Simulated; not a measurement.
**BaLiF3 (Pm-3m): V_F, q = −1**

Aim: the structure, spin and electronic states of V_F in BaLiF3 (Pm-3m) with charge −1. The model is a cell of 80 host atoms with 1 F taken out.

Method: plane-wave PAW DFT, PBEsol; relaxation and single points of a defect supercell at fixed charge in a uniform background.

### 1. The structure

The cell holds 79 atoms: 16 Ba, 16 Li and 47 F. Its edges and angles: a = 11.197 Å, b = 11.197 Å, c = 11.197 Å, α = 60.0°, β = 60.0°, γ = 60.0°. It derives from BaLiF3 (space group Pm-3m). Nearest the centre at fractional (0.500, 0.250, 0.750): Li53 at 1.98 Å, Li14 at 1.98 Å, F49 at 2.80 Å, F40 at 2.80 Å, Ba41 at 2.80 Å, F57 at 2.80 Å, F76 at 2.80 Å, Ba70 at 2.80 Å. The cell carries charge −1.

As a file:

```xyz
79
Lattice="0.0000 7.9172 7.9172 7.9172 0.0000 7.9172 7.9172 7.9172 0.0000" Properties=species:S:1:pos:R:3 pbc="T T T"
Ba    0.0000    0.0000    0.0000
Ba    3.9586    3.9586    3.9586
Li    1.9793    1.9793    1.9793
Li    5.9379    5.9379    5.9379
F     3.9586    1.9793    1.9793
F     0.0000    1.9793    1.9793
F     1.9793    1.9793    0.0000
F     1.9793    1.9793    3.9586
F     1.9793    0.0000    1.9793
F     1.9793    3.9586    1.9793
Ba    3.9586    3.9586    0.0000
Ba    7.9172    7.9172    3.9586
Li    5.9379    5.9379    1.9793
Li    9.8965    9.8965    5.9379
F     7.9172    5.9379    1.9793
F     3.9586    5.9379    1.9793
F     5.9379    5.9379    0.0000
F     5.9379    5.9379    3.9586
F     5.9379    3.9586    1.9793
F     5.9379    7.9172    1.9793
Ba    3.9586    0.0000    3.9586
Ba    7.9172    3.9586    7.9172
Li    5.9379    1.9793    5.9379
Li    9.8965    5.9379    9.8965
F     7.9172    1.9793    5.9379
F     3.9586    1.9793    5.9379
F     5.9379    1.9793    3.9586
F     5.9379    1.9793    7.9172
F     5.9379    0.0000    5.9379
F     5.9379    3.9586    5.9379
Ba    7.9172    3.9586    3.9586
Ba   11.8758    7.9172    7.9172
Li    9.8965    5.9379    5.9379
Li   13.8551    9.8965    9.8965
F    11.8758    5.9379    5.9379
F     7.9172    5.9379    5.9379
F     9.8965    5.9379    3.9586
F     9.8965    5.9379    7.9172
F     9.8965    3.9586    5.9379
F     9.8965    7.9172    5.9379
Ba    0.0000    3.9586    3.9586
Ba    3.9586    7.9172    7.9172
Li    1.9793    5.9379    5.9379
Li    5.9379    9.8965    9.8965
F     3.9586    5.9379    5.9379
F     0.0000    5.9379    5.9379
F     1.9793    5.9379    3.9586
F     1.9793    5.9379    7.9172
F     1.9793    3.9586    5.9379
F     1.9793    7.9172    5.9379
Ba    3.9586    7.9172    3.9586
Ba    7.9172   11.8758    7.9172
Li    5.9379    9.8965    5.9379
Li    9.8965   13.8551    9.8965
F     3.9586    9.8965    5.9379
F     5.9379    9.8965    3.9586
F     5.9379    9.8965    7.9172
F     5.9379    7.9172    5.9379
F     5.9379   11.8758    5.9379
Ba    3.9586    3.9586    7.9172
Ba    7.9172    7.9172   11.8758
Li    5.9379    5.9379    9.8965
Li    9.8965    9.8965   13.8551
F     7.9172    5.9379    9.8965
F     3.9586    5.9379    9.8965
F     5.9379    5.9379    7.9172
F     5.9379    5.9379   11.8758
F     5.9379    3.9586    9.8965
F     5.9379    7.9172    9.8965
Ba    7.9172    7.9172    7.9172
Ba   11.8758   11.8758   11.8758
Li    9.8965    9.8965    9.8965
Li   13.8551   13.8551   13.8551
F    11.8758    9.8965    9.8965
F     7.9172    9.8965    9.8965
F     9.8965    9.8965    7.9172
F     9.8965    9.8965   11.8758
F     9.8965    7.9172    9.8965
F     9.8965   11.8758    9.8965
```

The host's dielectric constants go in as inputs: 2.69 for the electrons alone, 15.66 with the ions, from a response run on this crystal (DFPT, PBEsol) at that run's own cell.

The cell's shortest repeat is 11.2 Å.

The run is spin-polarised, with the moment locked to 2 μB.

### 2. Relaxing the atoms, PBEsol

Each atom starts 0.05 Å or so off its site in a random direction: a symmetric start keeps its symmetry, and would miss off-centre moves and Jahn–Teller distortions. Forces are taken at one point at (¼, ¼, ¼). The cell holds 1 electron more than the neutral one, with a uniform background that keeps it neutral on the whole. The moment is locked at 2 μB to get this spin state; other moments, where tried, are runs of their own.

Input file qm1_M2.relax/input.yaml:

```yaml
crystal:
  lattice:
    - [0.0, 3.95861044, 3.95861044]
    - [3.95861044, 0.0, 3.95861044]
    - [3.95861044, 3.95861044, 0.0]
  atoms:
    - { symbol: Ba, position: [0.0, 0.0, 0.0] }
    - { symbol: Ba, position: [0.5, 0.5, 0.5] }
    - { symbol: Li, position: [0.25, 0.25, 0.25] }
    - { symbol: Li, position: [0.75, 0.75, 0.75] }
    - { symbol: F, position: [0.0, 0.5, 0.5] }
    - { symbol: F, position: [0.5, 0.0, 0.0] }
    - { symbol: F, position: [0.0, 0.0, 0.5] }
    - { symbol: F, position: [0.5, 0.5, 0.0] }
    - { symbol: F, position: [0.0, 0.5, 0.0] }
    - { symbol: F, position: [0.5, 0.0, 0.5] }
  supercell: [2, 2, 2]
  defects: [{ vacancy: 54 }]
total_charge: -1
basis:
  ecutwfc: 420
  xc_grid: 2
hamiltonian:
  xc: pbesol
kpoints:
  mp_grid: { grid: [1, 1, 1], shift: [0.25, 0.25, 0.25] }
magnetization:
  spin_polarized: true
  initial_magnetization: 2
  spin_locking: { lock_magnetization: hard }
scf:
  occupations: { method: fixed }
  max_iter: 80
output:
  forces: true
  charged_corrections: { epsilon: 2.69, static_epsilon: 15.66 }
relax:
  f_tol: 0.02
  max_steps: 80
  random_displacement: { amplitude: 0.05, seed: 3329 }
checkpoint:
  write: "../qm1_M2.relax.run"
  compress: false
  write_wavefunctions: true
  write_every: 100000
```

The run is started by

```
$ dft run input.yaml --threads 4 --pin off --max-ram 7536MiB --backend cpu --events-out ev --progress --plain --runs-dir out
```

Numbers of over 12 decimals in the logs are rounded to 6 here.

Log:

```text
[... repeated set-up lines and file paths are left out, and long positions are rounded to six places ...]
Engine: dft, x86_64-unknown-linux-gnu
Pseudopotentials: kind: paw
Pseudopotential: Ba, paw, valence charge 10, recommended cutoff 420 eV (normal), Ba.paw
Pseudopotential: Li, paw, valence charge 3, recommended cutoff 420 eV (normal), Li.paw
Pseudopotential: F, paw, valence charge 7, recommended cutoff 420 eV (normal), F.paw
Functional definition: PBEsol
  exchange = pbesol_x
  correlation = pbesol_c
Crystal: 79 atoms, lattice volume = 992.541 Å³
Basis set: ecut = 420 eV, 19579 PW (Γ), exchange–correlation on 150×150×150 points (8 copies of the dense FFT grid, shifted against one another)
Bands: 349, of which v1, the nominal top of the filled ones, is band 269 counted from 1 (268 counted from 0)
Symmetry: 1 space group operations
k-points: 1
Non-local potential: Ba, projectors of the file, l = 0: 3, l = 1: 2, l = 2: 2, l = 3: 2
Non-local potential: Li, projectors of the file, l = 0: 3, l = 1: 2, l = 2: 1
Non-local potential: F, projectors of the file, l = 0: 2, l = 1: 2, l = 2: 1
PAW form: soft (Blöchl's): semilocal exchange-correlation on the pseudo side does not see the compensation charge
PAW frozen core: Ba, regenerated for the run's functional, and the local potential with it (the file was generated under x = pbe(κ = 0.804, μ = 0.219515), c = pbe(β = 0.066725))
PAW frozen core: F, regenerated for the run's functional, and the local potential with it (the file was generated under x = pbe(κ = 0.804, μ = 0.219515), c = pbe(β = 0.066725))
PAW one-centre angular grid: Ba, 194 points (default); XC on 64 Gauss nodes
PAW one-centre angular grid: Li, 110 points (default); XC on 64 Gauss nodes
PAW one-centre angular grid: F, 110 points (default); XC on 64 Gauss nodes
Initial density: superposition of atomic densities (chi_scale 0.1, normalization cell, long waves kept (reshape's long-wave potential 0.25 eV rms))
Starting moments: Σ|m| = 2 μB on 79 of 79 sites
Initial wavefunctions: pseudopotential atomic-orbital guess
Functional: x = pbesol(κ = 0.804, μ = 0.123457), c = pbesol(β = 0.046)
SCF iter   1: F=—  HF=-134857.291379 eV  |F-HF|=—  |Δ(HF+E_count)|=         —  Δρ=7.64e-2 (↑7.64e-2 ↓7.41e-2)  dr2=2.05e2  dr2_m=1.03e-1  M=2.000 μB ∫|m|=2.049 μB  β_m=0.30  ethr=3.10e-3  ⟨swp⟩=8.0  Hψ=2524  notcnv=0  defer=152
preconditioner: auto → Resta (q_TF=auto, 2.464 Å⁻¹)  ε∞=4.2  [insulator: Δε(μ)=0.212 eV  Ē_g=14.239 eV  n_scr=258 (ndim 8)  ℏωp=25.7 eV  f_vac=0.000  ε∞_Penn≈4.2]
spin=Collinear: Resta preconditioning applied to the charge; magnetization (m = ρ↑ − ρ↓) channel mixes plain (no charge-response kernel on spin).
SCF iter   2: F=—  HF=-134811.860784 eV  |F-HF|=—  |Δ(HF+E_count)|=    4.54e1  Δρ=2.28e-2 (↑2.28e-2 ↓2.15e-2)  dr2=3.12e1  dr2_m=6.30e-2  M=2.000 μB ∫|m|=2.044 μB  β_m=0.37  ethr=3.10e-3  ⟨swp⟩=4.5  Hψ=1226  notcnv=0  defer=156
SCF iter   3: F=—  HF=-134804.470275 eV  |F-HF|=—  |Δ(HF+E_count)|=    7.39e0  Δρ=1.08e-2 (↑1.04e-2 ↓1.08e-2)  dr2=7.55e0  dr2_m=1.97e-2  M=2.000 μB ∫|m|=2.064 μB  β_m=0.68  ethr=3.10e-3  ⟨swp⟩=5.0  Hψ=989  notcnv=0  defer=154
SCF iter   4: F=—  HF=-134801.976219 eV  |F-HF|=—  |Δ(HF+E_count)|=    2.49e0  Δρ=3.59e-3 (↑3.13e-3 ↓3.59e-3)  dr2=3.00e-1  dr2_m=1.20e-3  M=2.000 μB ∫|m|=2.086 μB  β_m=0.80  ethr=1.40e-3  ⟨swp⟩=6.0  Hψ=1271  notcnv=0  defer=155
SCF iter   5: F=—  HF=-134801.973260 eV  |F-HF|=—  |Δ(HF+E_count)|=   2.96e-3  Δρ=1.82e-3 (↑1.82e-3 ↓1.82e-3)  dr2=7.50e-2  dr2_m=1.04e-4  M=2.000 μB ∫|m|=2.099 μB  β_m=0.69  ethr=5.58e-5  ⟨swp⟩=5.5  Hψ=1123  notcnv=0  defer=156
SCF iter   6: F=—  HF=-134801.958605 eV  |F-HF|=—  |Δ(HF+E_count)|=   1.47e-2  Δρ=3.91e-4 (↑3.91e-4 ↓3.35e-4)  dr2=4.39e-3  dr2_m=1.65e-5  M=2.000 μB ∫|m|=2.103 μB  β_m=0.81  ethr=1.39e-5  ⟨swp⟩=3.5  Hψ=1117  notcnv=0  defer=156
SCF iter   7: F=—  HF=-134801.959258 eV  |F-HF|=—  |Δ(HF+E_count)|=   6.53e-4  Δρ=7.09e-5 (↑7.09e-5 ↓6.74e-5)  dr2=2.32e-4  dr2_m=8.06e-7  M=2.000 μB ∫|m|=2.107 μB  β_m=0.91  ethr=8.16e-7  ⟨swp⟩=3.5  Hψ=976  notcnv=0  defer=156
SCF iter   8: F=—  HF=-134801.959253 eV  |F-HF|=—  |Δ(HF+E_count)|=   4.92e-6  Δρ=5.16e-5 (↑5.16e-5 ↓5.15e-5)  dr2=6.47e-5  dr2_m=3.00e-8  M=2.000 μB ∫|m|=2.108 μB  β_m=0.79  ethr=4.32e-8  ⟨swp⟩=3.0  Hψ=1090  notcnv=0  defer=156
SCF iter   9: F=-134801.959234 eV  HF=-134801.959238 eV  |F-HF|=3.74e-6  |Δ(HF+E_count)|=   1.53e-5  Δρ=1.62e-5 (↑1.60e-5 ↓1.62e-5)  dr2=7.88e-6  dr2_m=1.54e-8  M=2.000 μB ∫|m|=2.108 μB  ethr=1.86e-9  ⟨swp⟩=3.5  Hψ=2269  notcnv=0
SCF 1 converged in 9 iterations: F = -134801.959234 eV  dr2 = 7.88e-6
  greatest PAW one-centre occupation: 1.000 electrons in one spin orbital (limit 2), on the Li atom at site 42 (counted from 0), in its partial waves of l = 0
relax step   1: F+E_penalty+E_count = -134801.95923399 eV  Δ(F+E_penalty+E_count) = +0.000e0 eV  max|allowed force component| = 5.281e-1 eV/Å  Δτ_max = 0.0000 Å  (9 SCF iters, dr2 threshold 1.00e-5 eV, accepted)
[... the SCF cycles and remarks between the steps are left out from here to the last step ...]
relax step   2: F+E_penalty+E_count = -134801.90136369 eV  Δ(F+E_penalty+E_count) = +5.787e-2 eV  max|allowed force component| = 1.014e0 eV/Å  Δτ_max = 0.1951 Å  (7 SCF iters, dr2 threshold 1.74e-5 eV, rejected (line search))
relax step   3: F+E_penalty+E_count = -134802.39571236 eV  Δ(F+E_penalty+E_count) = -4.365e-1 eV  max|allowed force component| = 1.520e-1 eV/Å  Δτ_max = 0.0976 Å  (9 SCF iters, accepted)
relax step   4: F+E_penalty+E_count = -134802.45085044 eV  Δ(F+E_penalty+E_count) = -5.514e-2 eV  max|allowed force component| = 1.108e-2 eV/Å  Δτ_max = 0.0310 Å  (6 SCF iters, dr2 threshold 1.44e-6 eV, accepted)
iter 1 solved again at ethr=1.11e-10 eV; its pass at ethr=3.10e-3 eV (dr2=5.96e-7 eV) is discarded
SCF iter   1: F=—  HF=-134802.450851 eV  |F-HF|=—  |Δ(HF+E_count)|=         —  Δρ=4.94e-6 (↑4.73e-6 ↓4.94e-6)  dr2=5.94e-7  dr2_m=1.35e-9  M=2.000 μB ∫|m|=2.107 μB  β_m=0.30  ethr=1.11e-10  ⟨swp⟩=1.0  Hψ=1675  notcnv=0  defer=147
SCF iter   2: F=—  HF=-134802.450851 eV  |F-HF|=—  |Δ(HF+E_count)|=   1.20e-8  Δρ=2.79e-6 (↑2.64e-6 ↓2.79e-6)  dr2=2.38e-7  dr2_m=7.76e-10  M=2.000 μB ∫|m|=2.107 μB  β_m=0.48  ethr=1.10e-10  ⟨swp⟩=2.0  Hψ=991  notcnv=0  defer=147
SCF iter   3: F=-134802.450851 eV  HF=-134802.450851 eV  |F-HF|=1.80e-8  |Δ(HF+E_count)|=   9.04e-8  Δρ=1.18e-6 (↑1.14e-6 ↓1.18e-6)  dr2=6.26e-8  dr2_m=1.56e-10  M=2.000 μB ∫|m|=2.107 μB  ethr=1.86e-11  ⟨swp⟩=3.0  Hψ=1778  notcnv=0
SCF 5 converged in 3 iterations: F = -134802.450851 eV  dr2 = 6.26e-8
relax step   5: F+E_penalty+E_count = -134802.45085064 eV  Δ(F+E_penalty+E_count) = -1.903e-7 eV  max|allowed force component| = 1.105e-2 eV/Å  Δτ_max = 0.0000 Å  (3 SCF iters, accepted)
NSCF: frozen V_eff on 1 k-points
the band table was solved once a step of the walk had ended and its energy, with any forces and stress, was formed, with the checks that follow a solve (3147 applications of the Hamiltonian). They found nothing against the state; [...]
SCF converged after 3 iterations
Magnetization: 2.0000 μB (270.0000 up, 268.0000 down)
Absolute magnetization: 2.1218 μB (∫|ρ↑−ρ↓|, with the PAW one-centre terms)
Spin contamination: 0.0017 ħ² per cell (⟨S²⟩ above its minimum at these occupations)
Per-site moments (μB) at R_I (Å): [(0.018447, 1.153597), (0.018066, 1.152154), (0.000141341, 0.815874), [... 76 left out ...]
Free energy (F): -134802.450851 eV
Harris-Foulkes:  -134802.450851 eV  (|F-HF|=1.80e-8)
Internal energy: -134802.450851 eV  (E = F + TS)
E sigma→0 (E₀):  -134802.450851 eV
Fermi energy:    11.636642 (↑ 11.685646, ↓ 4.918357) eV
--- Per-component energies (eV) ---
  E_band       = -2291.409748
  E_kinetic    = 12824.847045
  E_local      = -30183.132095  (includes V_loc(G=0)·N_el)
  E_nonlocal   = 3873.436449
  E_hartree    = 11154.018128
  E_xc         = -6599.670356
  E_vxc        = -7241.592871  (∫ρ·V_xc dr)
  E_paw        = -91663.803231  (= ΣΔE_a)
  E_vpaw       = -3873.102265  (= ΣTr[D̂ρ^β])
  E_aug_tail   = 0.096626  (compensation charges beyond the density's cutoff)
  E_ewald      = -34212.661151
  E_core_change = 4.417734  (= ΣΔE_core)
  E_smearing   = -0.000000  (= −TS)
  E_closure    = -0.000000  (closes the sum)
  E_deformation_potential = -18.223399  (in the stress; not in F)
  Σ components = -134802.450851   (vs F -134802.450851, Δ=0.00e0)
--- Forces (eV/Å), atoms counted from 1 ---
  atom   1  Ba    -0.00106061    -0.00200114    -0.00025012
  atom   2  Ba     0.00008719     0.00098880    -0.00010403
  [... 11 atoms left out ...]
  atom  14  Li     0.00918697    -0.00129997     0.00123732
  [... 25 atoms left out ...]
  atom  40  F      0.00183422     0.00071954    -0.00284871
  atom  41  Ba     0.00116294    -0.00255109    -0.00348948
  [... 7 atoms left out ...]
  atom  49  F      0.00142753     0.00017774     0.00455075
  [... 2 atoms left out ...]
  atom  52  Ba     0.00030048     0.00168031     0.00325546
  atom  53  Li    -0.01105102    -0.00110897    -0.00084180
  [... 3 atoms left out ...]
  atom  57  F     -0.00342707    -0.00196100     0.00102322
  [... 1 atom left out ...]
  atom  59  F     -0.00132159     0.00222329     0.00283354
  [... 10 atoms left out ...]
  atom  70  Ba     0.00414033     0.00059276    -0.00051674
  [... 5 atoms left out ...]
  atom  76  F      0.00288922     0.00000307     0.00057738
  [... 3 atoms left out ...]
  max |Σ_I F_I| component: 4.21e-5 eV/Å
--- Charged-cell corrections in eV (Makov–Payne, q = -1.000 e, ε = 15.660) ---
  F (periodic)     = -134802.450851  (uncorrected; the corrections below are reported, never added to it)
  E_corr1          = +0.133123  (monopole, q²α_M/2εL)
  F Makov-Payne    = -134802.317727  (F + E_corr1; no measured alignment; for a localised charge, not one spread in a band: unchecked)
  no potential alignment in this run, which stands beside a crystal: run the host's input off dft write-host-input, and read the two finished runs by dft place-levels (neither reads a slab, a wire or a sheet, whose cell leaves a vacuum)
--- Band table (eV) ---
  k-point 0 ↑: bands = ["-35.2416", "-35.2412", "-35.1577", "-35.1561", [... 341 left out ...] "16.2512", "16.2901", "16.3520", "16.3542"]
  k-point 0 ↓: bands = ["-35.2186", "-35.2182", "-35.1576", "-35.1560", [... 341 left out ...] "16.3824", "16.3835", "16.4185", "16.4229"]
--- Relaxed structure (5 steps of the walk, 4 accepted, 0 SCFs on fresh bases) ---
  F+E_penalty+E_count = -134802.45085064 eV   max|allowed force component| = 1.105e-2 eV/Å
  atoms:
    - { symbol: Ba, position: [0.000446, -0.000383, -0.000413] }
    - { symbol: Ba, position: [0.250373, 0.249431, 0.249946] }
    [... 11 atoms left out ...]
    - { symbol: Li, position: [0.371277, 0.378774, 0.878746] }
    [... 25 atoms left out ...]
    - { symbol: F, position: [0.251285, 0.498949, 0.750124] }
    - { symbol: Ba, position: [0.500462, -0.001749, 0.000911] }
    [... 7 atoms left out ...]
    - { symbol: F, position: [0.499617, 0.250337, -0.001141] }
    [... 2 atoms left out ...]
    - { symbol: Ba, position: [0.751592, 0.249694, 0.749548] }
    - { symbol: Li, position: [0.629548, 0.120548, 0.620425] }
    [... 3 atoms left out ...]
    - { symbol: F, position: [0.749848, 0.248886, 0.500527] }
    [... 1 atom left out ...]
    - { symbol: F, position: [0.749593, 0.000330, 0.748852] }
    [... 10 atoms left out ...]
    - { symbol: Ba, position: [0.500484, 0.501029, 0.498104] }
    [... 5 atoms left out ...]
    - { symbol: F, position: [0.499875, 0.498711, 0.750294] }
    [... 3 atoms left out ...]
```

It took 1.8 min on 4 threads of Intel Xeon Platinum 8124M at 3.00GHz (Skylake/Cascade Lake), shared host; peak memory 3.8 GiB.

The steps of the relaxation:

| step | energy less that of the first step (eV) | largest force component (eV/Å) |
| --- | --- | --- |
| 1 | 0.0000 | 0.5281 |
| 2 | 0.0579 | 1.0139 |
| 3 | -0.4365 | 0.1520 |
| 4 | -0.4916 | 0.0111 |
| 5 | -0.4916 | 0.0111 |

Relaxation step 2 was tried and not accepted.

The atoms that moved most (Å, from the sites as typed, ahead of the random displacement, the mean shift of all atoms taken out):

```csv
atom,dx,dy,dz,length
Li14,0.066,0.001,0.000,0.066
Li53,-0.065,0.000,0.000,0.065
Ba41,0.000,0.011,-0.011,0.016
Ba70,-0.001,-0.011,0.011,0.016
Ba12,0.000,-0.009,-0.010,0.014
Ba52,0.000,0.009,0.009,0.013
F58,0.002,0.013,0.002,0.013
F76,-0.002,0.002,-0.012,0.012
```

The largest force component ends at 0.0111 eV/Å, within the tolerance of 0.02 eV/Å. The energy fell by 0.49 eV, counted from the randomly displaced start.

The atoms nearest to the centre after the run:

```csv
atom,distance (Å)
Li14,2.039
Li53,2.051
F8,2.785
F76,2.786
F40,2.786
F49,2.786
F58,2.793
F56,2.794
F59,2.795
F57,2.795
Ba52,2.813
Ba12,2.813
Ba41,2.814
Ba70,2.816
```

(Continued in part 2 of 2.)

[Logs are printed without paths, hosts, clocks, repeated set-up lines and the standing remarks that a program may print on its own settings, such as how far it seeks lower states.]

[Hosts, paths, dates, database ids (printed as entryN), source tags and the programs' standing remarks are cut or masked in the printed files.]

[A defect's name tells the site on which it was built; relaxed atoms can leave that site.]

[For some hosts the program warned that the k-mesh of the response run may be too coarse for force constants and the static dielectric constant; such warnings are not shown here.]
